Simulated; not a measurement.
# Angle-resolved view of monolayer PbBi2Te2S2

How far below the vacuum do the levels of monolayer PbBi2Te2S2 lie, and where along the normal do they sit? Spin–orbit coupling is left out of the bands unless a step names it.

Method: DFT, PBEsol, plane-wave PAW, default files, scalar-relativistic, in the first sound run; inputs show where later runs differ.

## (1) The starting structure

The structure is trigonal, space group R-3m (No. 166). Conventional cell: a = 4.270 Å, b = 4.270 Å, c = 40.413 Å, α = 90.00°, β = 90.00°, γ = 120.00°. Bi has 3 S at 3.02 Å and 3 Te at 3.04 Å nearest. Nearest to Pb lie 6 S at 2.99 Å. Nearest to Te lie 3 Bi at 3.04 Å. Nearest to S lie 3 Pb at 2.99 Å and 3 Bi at 3.02 Å. Farther neighbours and most contacts between anions are not listed.

As a file:

```cif
data_structure
_symmetry_space_group_name_H-M 'R-3m:H'
_symmetry_Int_Tables_number 166
_cell_length_a 4.2701
_cell_length_b 4.2701
_cell_length_c 40.4129
_cell_angle_alpha 90.000
_cell_angle_beta 90.000
_cell_angle_gamma 120.000
_cell_volume 638.16
loop_
_atom_site_label
_atom_site_type_symbol
_atom_site_symmetry_multiplicity
_atom_site_Wyckoff_symbol
_atom_site_fract_x
_atom_site_fract_y
_atom_site_fract_z
_atom_site_occupancy
Bi1 Bi 6 c 0.66667 0.33333 0.75194 1
Pb1 Pb 3 a 0.00000 0.00000 0.00000 1
Te1 Te 6 c 0.33333 0.66667 0.79601 1
S1 S 6 c 0.00000 0.00000 0.70866 1
```

## (2) The crystal that the slab is cut from

The crystal itself, as given and without relaxation, is the reference for what the surface changes.

input.yaml reads:

```yaml
crystal:
  lattice:
    - [2.13505, 1.2326716922, 13.4709566667]
    - [-2.13505, 1.2326716922, 13.4709566667]
    - [0.0, -2.4653433845, 13.4709566667]
  atoms:
    - { symbol: Bi, position: [0.41861, 0.41861, 0.41861] }
    - { symbol: Bi, position: [0.58139, 0.58139, 0.58139] }
    - { symbol: Pb, position: [0.0, 0.0, 0.0] }
    - { symbol: Te, position: [0.12934, 0.12934, 0.12934] }
    - { symbol: Te, position: [0.87066, 0.87066, 0.87066] }
    - { symbol: S, position: [0.70866, 0.70866, 0.70866] }
    - { symbol: S, position: [0.29134, 0.29134, 0.29134] }
kpoints:
  mp_grid: { grid: [8, 8, 8] }
scf:
  occupations: { method: fermi_dirac, width: 0.02 }
  n_extra_bands: 12
hamiltonian:
  xc: pbesol
  pseudopotentials: { kind: paw }
output:
  forces: true
  stress: true
  efg: { contact_densities: true }
  dos:
    projected: true
    de: 0.05
    e_range: [-30, 12]
    nscf_kmesh: { grid: [12, 12, 12] }
```

Launch:

```sh
$ dft run input.yaml --threads 4 --pin off --max-ram 8192MiB --backend cpu --events-out ev --progress --plain --runs-dir out
```

Numbers of over 12 decimals in the logs are rounded to 6 here.

The program printed:

```text
basis.fft_grid_basis auto: the FFT boxes are laid along the combinations [[1, 0, -1], [0, 1, -1], [0, 0, 1]] of the cell's own vectors, 4.270, 4.270 and 13.695 Å long. The dense box has 30×30×96 points. Along the cell's own vectors, as sized, it would have 96×96×96, 10.24 times as many. Of the 12 symmetry operations that the crystal satisfies within crystal.symmetry.tolerance (time reversal apart; of a slab, those th [...]
scf.n_extra_bands = 12 over 44 filled bands (N_el = 88.0): the run solves 56 bands
Te, Pb, Bi: output.efg is read without spin–orbit coupling, which moves field gradients at and beside such atoms by some per cent and up to a factor of two; PAW files take it under magnetization.noncollinear and magnetization.spin_orbit
Engine: dft, x86_64-unknown-linux-gnu
Pseudopotentials: kind: paw
Pseudopotential: Bi, paw, valence charge 15, recommended cutoff 420 eV (normal), Bi.paw
Pseudopotential: Pb, paw, valence charge 14, recommended cutoff 420 eV (normal), Pb.paw
Pseudopotential: Te, paw, valence charge 16, recommended cutoff 420 eV (normal), Te.paw
Pseudopotential: S, paw, valence charge 6, recommended cutoff 420 eV (normal), S.paw
Functional definition: PBEsol
  exchange = pbesol_x
  correlation = pbesol_c
Crystal: 7 atoms, lattice volume = 212.718 Å³
Basis set: ecut = 420 eV, 4143 PW (Γ), FFT grids on a1−a3, a2−a3, a3, exchange–correlation on 60×60×192 points (8 copies of the dense FFT grid, shifted against one another)
Bands: 56, of which v1, the nominal top of the filled ones, is band 44 counted from 1 (43 counted from 0)
Symmetry: 12 space group operations
Space group: R-3m (ITA 166), of the structure as read, at distance tolerance 6.0e-5 Å
k-points: 65 of 512
Non-local potential: Bi, projectors of the file, l = 0: 2, l = 1: 2, l = 2: 2, l = 3: 2
Non-local potential: Pb, projectors of the file, l = 0: 2, l = 1: 2, l = 2: 2, l = 3: 2
Non-local potential: Te, projectors of the file, l = 0: 2, l = 1: 2, l = 2: 2, l = 3: 2
Non-local potential: S, projectors of the file, l = 0: 2, l = 1: 2, l = 2: 2
PAW form: soft (Blöchl's): semilocal exchange-correlation on the pseudo side does not see the compensation charge
PAW frozen core: Bi, regenerated for the run's functional, and the local potential with it (the file was generated under x = pbe(κ = 0.804, μ = 0.219515), c = pbe(β = 0.066725))
PAW frozen core: Pb, regenerated for the run's functional, and the local potential with it (the file was generated under x = pbe(κ = 0.804, μ = 0.219515), c = pbe(β = 0.066725))
PAW frozen core: Te, regenerated for the run's functional, and the local potential with it (the file was generated under x = pbe(κ = 0.804, μ = 0.219515), c = pbe(β = 0.066725))
PAW frozen core: S, regenerated for the run's functional, and the local potential with it (the file was generated under x = pbe(κ = 0.804, μ = 0.219515), c = pbe(β = 0.066725))
PAW one-centre angular grid: Bi, 590 points (default); XC on 64 Gauss nodes
PAW one-centre angular grid: Pb, 590 points (default); XC on 64 Gauss nodes
PAW one-centre angular grid: Te, 590 points (default); XC on 64 Gauss nodes
PAW one-centre angular grid: S, 110 points (default); XC on 64 Gauss nodes
Initial density: superposition of atomic densities (neutral atoms: chi_scale 0, normalization atom), corrected by the library's trained network
Initial wavefunctions: pseudopotential atomic-orbital guess
Functional: x = pbesol(κ = 0.804, μ = 0.123457), c = pbesol(β = 0.046)
SCF iter   1: F=—  HF=-51814.272326 eV  |F-HF|=—  |Δ(HF+E_count)|=         —  Δρ=3.28e-3  dr2=4.25e-2  ethr=1.77e-3  ⟨swp⟩=7.4  Hψ=15866  notcnv=0  defer=51
preconditioner: auto → Resta (q_TF=auto, 2.355 Å⁻¹)  ε∞=3.4  [insulator: Δε(μ)=0.237 eV  Ē_g=11.285 eV  σ=0.020 eV  W_gap=0.99  n_scr=52 (ndim 8)  ℏωp=17.6 eV  f_vac=0.012  D(μ)=0.00/eV (n_scr^D=0)  ε∞_Penn≈3.4]
SCF iter   2: F=—  HF=-51814.258702 eV  |F-HF|=—  |Δ(HF+E_count)|=   1.36e-2  Δρ=1.07e-3  dr2=4.07e-3  ethr=4.83e-5  ⟨swp⟩=2.9  Hψ=5914  notcnv=0  defer=296
SCF iter   3: F=—  HF=-51814.258406 eV  |F-HF|=—  |Δ(HF+E_count)|=   2.97e-4  Δρ=5.36e-4  dr2=4.31e-3  ethr=4.63e-6  ⟨swp⟩=2.0  Hψ=5987  notcnv=0  defer=296
SCF iter   4: F=—  HF=-51814.258132 eV  |F-HF|=—  |Δ(HF+E_count)|=   2.74e-4  Δρ=3.04e-4  dr2=4.47e-4  ethr=4.63e-6  ⟨swp⟩=1.8  Hψ=3615  notcnv=0  defer=296
SCF iter   5: F=—  HF=-51814.258149 eV  |F-HF|=—  |Δ(HF+E_count)|=   1.73e-5  Δρ=1.17e-4  dr2=3.67e-5  ethr=5.08e-7  ⟨swp⟩=1.2  Hψ=3370  notcnv=0  defer=296
SCF iter   6: F=—  HF=-51814.258050 eV  |F-HF|=—  |Δ(HF+E_count)|=   9.84e-5  Δρ=2.14e-5  dr2=1.48e-6  ethr=4.17e-8  ⟨swp⟩=2.0  Hψ=4190  notcnv=0  defer=296
SCF iter   7: F=—  HF=-51814.258052 eV  |F-HF|=—  |Δ(HF+E_count)|=   1.45e-6  Δρ=5.12e-6  dr2=1.22e-7  ethr=1.68e-9  ⟨swp⟩=2.0  Hψ=4604  notcnv=0  defer=296
SCF iter   8: F=-51814.258052 eV  HF=-51814.258052 eV  |F-HF|=1.64e-9  |Δ(HF+E_count)|=   7.74e-8  Δρ=1.55e-6  dr2=1.36e-8  ethr=1.14e-10  ⟨swp⟩=12.6  Hψ=18083  notcnv=0
SCF 1 converged in 8 iterations: F = -51814.258052 eV  dr2 = 1.36e-8
  greatest PAW one-centre occupation: 0.998 electrons in one spin orbital (limit 2), on the Te atom at site 4 (counted from 0), in its partial waves of l = 2
NSCF: frozen V_eff on 189 k-points
SCF converged after 8 iterations
Free energy (F): -51814.258052 eV
Harris-Foulkes:  -51814.258052 eV  (|F-HF|=1.64e-9)
Internal energy: -51814.258050 eV  (E = F + TS)
E sigma→0 (E₀):  -51814.258051 eV
Entropy (-TS):   -0.000002 eV (-0.000 meV/atom)
Fermi energy:    8.353900 eV
--- Per-component energies (eV) ---
  E_band       = -834.976844
  E_kinetic    = 1461.088566
  E_local      = -7297.748893  (includes V_loc(G=0)·N_el)
  E_nonlocal   = 920.819808
  E_hartree    = 3279.967021
  E_xc         = -958.481572
  E_vxc        = -803.435758  (∫ρ·V_xc dr)
  E_paw        = -41609.093378  (= ΣΔE_a)
  E_vpaw       = -1675.635957  (= ΣTr[D̂ρ^β])
  E_aug_tail   = -0.001251  (compensation charges beyond the density's cutoff)
  E_ewald      = -7611.923501
  E_core_change = 1.115150  (= ΣΔE_core)
  E_smearing   = -0.000002  (= −TS)
  E_closure    = 0.000000  (closes the sum)
  Σ components = -51814.258052   (vs F -51814.258052, Δ=0.00e0)
--- Forces (eV/Å), atoms counted from 1 ---
  atom   1  Bi     0.00000000     0.00000000    -0.05750108
  atom   2  Bi     0.00000000    -0.00000000     0.05750108
  atom   3  Pb    -0.00000000     0.00000000    -0.00000000
  atom   4  Te     0.00000000     0.00000000    -0.08082262
  atom   5  Te     0.00000000    -0.00000000     0.08082262
  atom   6  S      0.00000000    -0.00000000     0.01174935
  atom   7  S      0.00000000     0.00000000    -0.01174935
  max |Σ_I F_I| component: 1.67e-30 eV/Å
--- Stress (GPa, compression-positive) ---
       -1.729089       0.000000       0.000000
        0.000000      -1.729089      -0.000000
        0.000000      -0.000000      -1.504617
  P = ⅓ Tr σ = -1.6543 GPa (-16.543 kbar)
--- PAW observables at the nuclei: V_zz in 10²¹ V/m², potentials from the cell's mean, atoms counted from 1 ---
  atom   1  Bi V_zz =    -0.857997   η = 0.0000   by run symmetry: allowed
            electrostatic potential = -17828.117676 V   contact ρ = 17884184.417569 e/Å³
  atom   2  Bi V_zz =    -0.857997   η = 0.0000   by run symmetry: allowed
            electrostatic potential = -17828.117676 V   contact ρ = 17884184.417569 e/Å³
  atom   3  Pb V_zz =    +0.842242   η = 0.0000   by run symmetry: allowed
            electrostatic potential = -17477.713950 V   contact ρ = 16511980.048788 e/Å³
  atom   4  Te V_zz =    +0.592098   η = 0.0000   by run symmetry: allowed
            electrostatic potential = -8648.024894 V   contact ρ = 1466675.635318 e/Å³
  atom   5  Te V_zz =    +0.592098   η = 0.0000   by run symmetry: allowed
            electrostatic potential = -8648.024894 V   contact ρ = 1466675.635318 e/Å³
  atom   6  S  V_zz =    +0.056008   η = 0.0000   by run symmetry: allowed
            electrostatic potential = -1635.966773 V   contact ρ = 19704.283095 e/Å³
  atom   7  S  V_zz =    +0.056008   η = 0.0000   by run symmetry: allowed
            electrostatic potential = -1635.966773 V   contact ρ = 19704.283095 e/Å³
--- Band table (eV; the first three rows and the last of 65) ---
  k-point 0: bands = [... 40 lower, 7.3470, 7.3507, 7.3507, 7.7650, 8.9898, 9.4693, 9.7868, 9.7868, ... 8 higher]
  k-point 1: bands = [... 40 lower, 7.2691, 7.3504, 7.3557, 7.9562, 9.0577, 9.8192, 9.8215, 10.2782, ... 8 higher]
  k-point 2: bands = [... 40 lower, 6.8747, 7.0742, 7.3638, 7.6730, 9.4873, 9.8282, 10.2056, 10.7158, ... 8 higher]
  k-point 64: bands = [... 40 lower, 7.1789, 7.4130, 7.4130, 8.2247, 8.4830, 9.5715, 9.5715, 9.7181, ... 8 higher]
```

Wall time 32 s (4 threads of AMD EPYC 7B13 (Zen 3), shared host); peak memory 1.4 GiB; 2.1 min of CPU time.

In the SCF lines HF is the Harris–Foulkes energy and dr2 the Hartree energy of the density residual, in eV; the loop may stop once dr2 is under the threshold and the program's other checks hold. Hψ counts applications of the Hamiltonian.

This step gave:

| Quantity | Value |
| --- | --- |
| free energy | -51814.2581 eV |
| Fermi energy | 8.354 eV |
| symmetry operations | 12 |
| pressure | -1.654 GPa |
| gap on the k-mesh | 0.2583 eV |
| zero of energy | valence-band maximum |
| share of occupied states in no projected shell | 0.0036 of the occupied states in the window |

Maxima picked by a test of local sharpness, so broad peaks and shoulders can be missing; peaks within 0.45 eV of a curve's cut are left out. Valence peaks, by row:

| photon energy (eV) | binding energy (eV) | height (% of the maximum within 13 eV) | main shell | its share (%) |
| --- | --- | --- | --- | --- |
| 21.2 | 9.621 | 8.132 | Bi 6s | 43.04 |
| 21.2 | 7.871 | 8.262 | S 3p | 45.52 |
| 21.2 | 2.771 | 94.12 | S 3p | 35.15 |
| 21.2 | 1.221 | 100 | Te 5p | 53.3 |
| 150 | 22.92 | 453.2 | Bi 5d | 99.75 |
| 150 | 16.62 | 224.4 | Pb 5d | 98.08 |
| 150 | 12.07 | 74.84 | S 3s | 81.1 |
| 150 | 9.771 | 30.48 | Te 5s | 56.45 |
| 150 | 7.871 | 23.15 | S 3p | 41.62 |
| 150 | 2.521 | 100 | S 3p | 86.33 |
| 150 | 1.171 | 97.34 | S 3p | 82.99 |
| 250 | 22.92 | 39.87 | Bi 5d | 98.69 |
| 250 | 16.62 | 22 | Pb 5d | 89.62 |
| 250 | 12.02 | 78.17 | S 3s | 79.84 |
| 250 | 9.771 | 36.01 | Te 5s | 58.61 |
| 250 | 7.871 | 24.8 | S 3p | 34.25 |
| 250 | 2.471 | 97.56 | S 3p | 78.02 |
| 250 | 1.171 | 100 | S 3p | 71.22 |
| 1487 | 22.92 | 1483 | Bi 5d | 99.79 |
| 1487 | 16.62 | 793.9 | Pb 5d | 98.83 |
| 1487 | 11.42 | 100 | S 3s | 36.2 |
| 1487 | 9.771 | 64.4 | Te 5s | 53.76 |
| 1487 | 7.871 | 34.66 | Pb 6s | 56.82 |
| 1487 | 2.621 | 79.51 | Te 5p | 47.35 |
| 1487 | 1.221 | 96.03 | Te 5p | 64.06 |
| 5415 | 22.92 | 1131 | Bi 5d | 99.79 |
| 5415 | 16.62 | 586.5 | Pb 5d | 98.79 |
| 5415 | 11.32 | 100 | Te 5s | 39.83 |
| 5415 | 9.771 | 76.64 | Te 5s | 52.79 |
| 5415 | 7.921 | 41.96 | Pb 6s | 70.54 |
| 5415 | 2.871 | 66.58 | Te 5p | 41.11 |
| 5415 | 1.221 | 74.79 | Te 5p | 63.04 |

Recipe: projected DOS times atomic cross section and asymmetry factor (linear light, 0° from the polarisation), occupied states only, Fermi edge at 20 K, a Lorentzian width of 0.1 eV growing by 0.03 eV per eV of binding energy, and a resolution of 0.6 eV. Curves are cut 10 eV under the photon energy, above any shell that the free atom's threshold puts out of reach, or at the lower edge of the window: 10.5 eV at 21.2 eV, 24.4 eV at 150 eV, 24.4 eV at 250 eV, 24.4 eV at 1486.7 eV and 24.4 eV at 5414.7 eV. Matrix elements of the solid and inelastic losses aren't modelled, nor non-dipole terms, which matter above 3 keV.

How the area divides among the shells (%):

| shell | 21.2 eV | 150 eV | 250 eV | 1486.7 eV | 5414.7 eV |
| --- | --- | --- | --- | --- | --- |
| Bi 6s | 2.0 | 1.2 | 4.2 | 1.9 | 3.7 |
| Bi 6p | 21.6 | 0.5 | 1.3 | 1.5 | 2.8 |
| Bi 5d | 0.0 | 43.7 | 8.4 | 57.1 | 55.3 |
| Pb 6s | 1.3 | 0.6 | 1.9 | 0.8 | 1.6 |
| Pb 6p | 4.2 | 0.1 | 0.3 | 0.4 | 0.7 |
| Pb 5d | 0.0 | 18.3 | 3.6 | 26.0 | 24.4 |
| Te 5s | 0.1 | 3.7 | 10.0 | 3.0 | 4.4 |
| Te 5p | 38.2 | 2.0 | 9.1 | 4.5 | 4.4 |
| S 3s | 0.0 | 9.0 | 20.5 | 3.4 | 2.5 |
| S 3p | 32.6 | 21.0 | 40.7 | 1.6 | 0.3 |

## (3) Relaxation

System of this step: Bi2Te2PbS2. The cell holds 7 atoms: 2 Te, 2 Bi, 2 S and 1 Pb. Cell: a = 4.270 Å, b = 4.270 Å, c = 25.454 Å, α = 90.0°, β = 90.0°, γ = 120.0°. It derives from Bi2Te2PbS2. How the cell was made: sheets cut from a layered crystal; 1 sheet. Regions: L1, 1 atom (1 Te); L2, 1 atom (1 Bi); L3, 1 atom (1 S); mid, 1 atom (1 Pb); rest, 3 atoms (1 S, 1 Bi and 1 Te). Vacuum lies along c.

The cut or typed positions aren't at rest, and spectra shift with geometry, so the relaxation comes first. A dispersion term is on.

input.yaml reads:

```yaml
crystal:
  lattice:
    - [4.2701, 0.0, 0.0]
    - [-2.13505, 3.698015077, 0.0]
    - [0.0, 0.0, 25.4540012116]
  atoms:
    - { symbol: Te, position: [0.666666667, 0.333333333, 0.705350843] }
    - { symbol: Bi, position: [0.0, 0.0, 0.635392264] }
    - { symbol: S, position: [0.333333333, 0.666666667, 0.566672077] }
    - { symbol: Pb, position: [0.666666667, 0.333333333, 0.5] }
    - { symbol: S, position: [0.0, 0.0, 0.433327923] }
    - { symbol: Bi, position: [0.333333333, 0.666666667, 0.364607736] }
    - { symbol: Te, position: [0.666666667, 0.333333333, 0.294649157] }
kpoints:
  mp_grid: { grid: [6, 6, 1] }
scf:
  occupations: { method: fermi_dirac, width: 0.02 }
  n_extra_bands: 8
hamiltonian:
  xc: pbesol
  pseudopotentials: { kind: paw }
  dispersion: d3bj
output:
  forces: true
  write_potential: true
  volumetric_format: []
relax:
  f_tol: 0.03
  max_steps: 45
```

The program printed:

```text
[...]
Crystal: 7 atoms, lattice volume = 401.941 Å³
Basis set: ecut = 420 eV, 7831 PW (Γ), exchange–correlation on 60×60×360 points (8 copies of the dense FFT grid, shifted against one another)
Bands: 52, of which v1, the nominal top of the filled ones, is band 44 counted from 1 (43 counted from 0)
Symmetry: 12 space group operations
[...]
k-points: 7 of 36
[...]
SCF iter   1: F=—  HF=-51816.294127 eV  |F-HF|=—  |Δ(HF+E_count)|=         —  Δρ=2.68e-3  dr2=9.98e-2  ethr=1.77e-3  ⟨swp⟩=10.3  Hψ=1742  notcnv=0
[...]
SCF iter   6: F=-51816.279823 eV  HF=-51816.279823 eV  |F-HF|=6.77e-7  |Δ(HF+E_count)|=   1.71e-5  Δρ=2.34e-5  dr2=4.27e-6  ethr=2.56e-8  ⟨swp⟩=13.0  Hψ=3782  notcnv=0
SCF 1 converged in 6 iterations: F = -51816.279823 eV  dr2 = 4.27e-6
[...]
relax step   1: F+E_penalty+E_count = -51816.27982255 eV  Δ(F+E_penalty+E_count) = +0.000e0 eV  max|allowed force component| = 3.182e-1 eV/Å  Δτ_max = 0.0000 Å  (6 SCF iters, dr2 threshold 2.25e-5 eV, accepted)
[...]
iter 1 solved again at ethr=4.49e-5 eV; its pass at ethr=3.10e-3 eV (dr2=3.95e-2 eV) is discarded
[...]
SCF iter   6: F=-51816.350746 eV  HF=-51816.350745 eV  |F-HF|=7.76e-7  |Δ(HF+E_count)|=   1.01e-5  Δρ=1.42e-5  dr2=7.01e-7  ethr=7.19e-9  ⟨swp⟩=13.0  Hψ=3670  notcnv=0
SCF 2 converged in 6 iterations: F = -51816.350746 eV  dr2 = 7.01e-7
relax step   2: F+E_penalty+E_count = -51816.35074608 eV  Δ(F+E_penalty+E_count) = -7.092e-2 eV  max|allowed force component| = 1.659e-1 eV/Å  Δτ_max = 0.1948 Å  (6 SCF iters, dr2 threshold 6.33e-6 eV, accepted)
SCF iter   1: F=—  HF=-51816.357950 eV  |F-HF|=—  |Δ(HF+E_count)|=         —  Δρ=8.16e-4  dr2=5.66e-3  ethr=2.23e-5  ⟨swp⟩=6.6  Hψ=989  notcnv=0  defer=16
[...]
SCF iter   6: F=-51816.356717 eV  HF=-51816.356717 eV  |F-HF|=3.04e-8  |Δ(HF+E_count)|=   9.42e-7  Δρ=6.97e-6  dr2=1.92e-7  ethr=1.95e-9  ⟨swp⟩=11.9  Hψ=3083  notcnv=0
SCF 3 converged in 6 iterations: F = -51816.356717 eV  dr2 = 1.92e-7
relax step   3: F+E_penalty+E_count = -51816.35671702 eV  Δ(F+E_penalty+E_count) = -5.971e-3 eV  max|allowed force component| = 9.686e-3 eV/Å  Δτ_max = 0.0396 Å  (6 SCF iters, dr2 threshold 1.72e-6 eV, accepted)
[...]
SCF iter   2: F=-51816.356717 eV  HF=-51816.356717 eV  |F-HF|=3.61e-8  |Δ(HF+E_count)|=   4.61e-5  Δρ=3.80e-6  dr2=4.31e-8  ethr=1.14e-10  ⟨swp⟩=8.4  Hψ=2597  notcnv=0
SCF 4 converged in 2 iterations: F = -51816.356717 eV  dr2 = 4.31e-8
relax step   4: F+E_penalty+E_count = -51816.35671707 eV  Δ(F+E_penalty+E_count) = -5.499e-8 eV  max|allowed force component| = 9.733e-3 eV/Å  Δτ_max = 0.0000 Å  (2 SCF iters, accepted)
NSCF: frozen V_eff on 7 k-points
the band table was solved once a step of the walk had ended and its energy, with any forces and stress, was formed, with the checks that follow a solve (1819 applications of the Hamiltonian). They found nothing against the state; the energy, forces and stress were not computed again (output.eigenvalues in the input reference)
SCF converged after 2 iterations
Free energy (F): -51816.356717 eV
[...]
Internal energy: -51816.356717 eV  (E = F + TS)
E sigma→0 (E₀):  -51816.356717 eV
Fermi energy:    1.836570 eV
[...]
--- Forces (eV/Å), atoms counted from 1 ---
  atom   1  Te     0.00000000     0.00000000     0.00532274
  atom   2  Bi     0.00000000     0.00000000    -0.00973305
  atom   3  S      0.00000000     0.00000000     0.00764501
  atom   4  Pb     0.00000000     0.00000000     0.00000000
  atom   5  S      0.00000000    -0.00000000    -0.00764501
  atom   6  Bi     0.00000000    -0.00000000     0.00973305
  atom   7  Te     0.00000000    -0.00000000    -0.00532274
  max |Σ_I F_I| component: 3.47e-18 eV/Å
--- Band table (eV; the first three rows and the last of 7) ---
  k-point 0: bands = [... 40 lower, 0.9648, 1.0432, 1.0432, 1.2202, 2.1457, 3.2092, 3.3203, 3.3203, ... 4 higher]
  k-point 1: bands = [... 40 lower, 0.7710, 0.9224, 1.0991, 1.3074, 2.8926, 3.6360, 3.7564, 4.0179, ... 4 higher]
  k-point 2: bands = [... 40 lower, 0.4026, 0.5144, 0.7530, 1.4916, 3.0041, 4.0071, 4.1571, 4.6238, ... 4 higher]
  k-point 6: bands = [... 40 lower, 0.1085, 0.8798, 0.8798, 1.3086, 4.0178, 4.0178, 4.8154, 5.1849, ... 4 higher]
--- Relaxed structure (4 steps of the walk, 4 accepted, 0 SCFs on fresh bases) ---
  F+E_penalty+E_count = -51816.35671707 eV   max|allowed force component| = 9.733e-3 eV/Å
  atoms:
    - { symbol: Te, position: [0.666667, 0.333333, 0.696852] }
    - { symbol: Bi, position: [-5.512693281023534e-17, -2.2886825483438817e-17, 0.628563] }
    - { symbol: S, position: [0.333333, 0.666667, 0.562970] }
    - { symbol: Pb, position: [0.666667, 0.333333, 0.5] }
    - { symbol: S, position: [-6.183383998418134e-17, -2.0204062613860423e-17, 0.437030] }
    - { symbol: Bi, position: [0.333333, 0.666667, 0.371437] }
    - { symbol: Te, position: [0.666667, 0.333333, 0.303148] }
```

The job ended after 9.1 s (4 threads; peak memory 0.98 GiB).

Step by step:

| step | energy less that of the first step (eV) | largest force component (eV/Å) |
| --- | --- | --- |
| 1 | 0.0000 | 0.3182 |
| 2 | -0.0709 | 0.1659 |
| 3 | -0.0769 | 0.0097 |
| 4 | -0.0769 | 0.0097 |

Forces are held to the 12 operations that the run works with; a distortion that breaks them can't arise in this run.

The atoms that moved most (Å):

| atom | dx | dy | dz | length |
| --- | --- | --- | --- | --- |
| Te7 | 0.000 | 0.000 | 0.216 | 0.216 |
| Te1 | 0.000 | 0.000 | -0.216 | 0.216 |
| Bi6 | 0.000 | 0.000 | 0.174 | 0.174 |
| Bi2 | 0.000 | 0.000 | -0.174 | 0.174 |
| S5 | 0.000 | 0.000 | 0.094 | 0.094 |
| S3 | 0.000 | 0.000 | -0.094 | 0.094 |

Numbers from this step:

```yaml
free_energy: -51816.3567 eV
fermi_energy: 1.837 eV
gap_on_the_k_mesh: 0.6541 eV
ionisation_potential_upper_face: 5.543 eV
upper_vacuum_level_less_the_lowest_empty_level_kohn_sham_affinity: 4.889 eV
ionisation_potential_lower_face: 5.543 eV
```

The relaxation ends 11 meV an atom lower, with a largest force component of 0.0097 eV/Å.

(Continued in part 2 of 4.)

[Logs are printed without paths, hosts, clocks, repeated set-up lines and the standing remarks that a program may print on its own settings, such as how far it seeks lower states.]

[Hosts, paths, dates, database ids (printed as entryN), source tags and the programs' standing remarks are cut or masked in the printed files.]

[Maps of the electrostatic potential energy from the program leave out the sawtooth potential of an applied field or a dipole correction, so their vacuum need not be flat; work functions include it.]
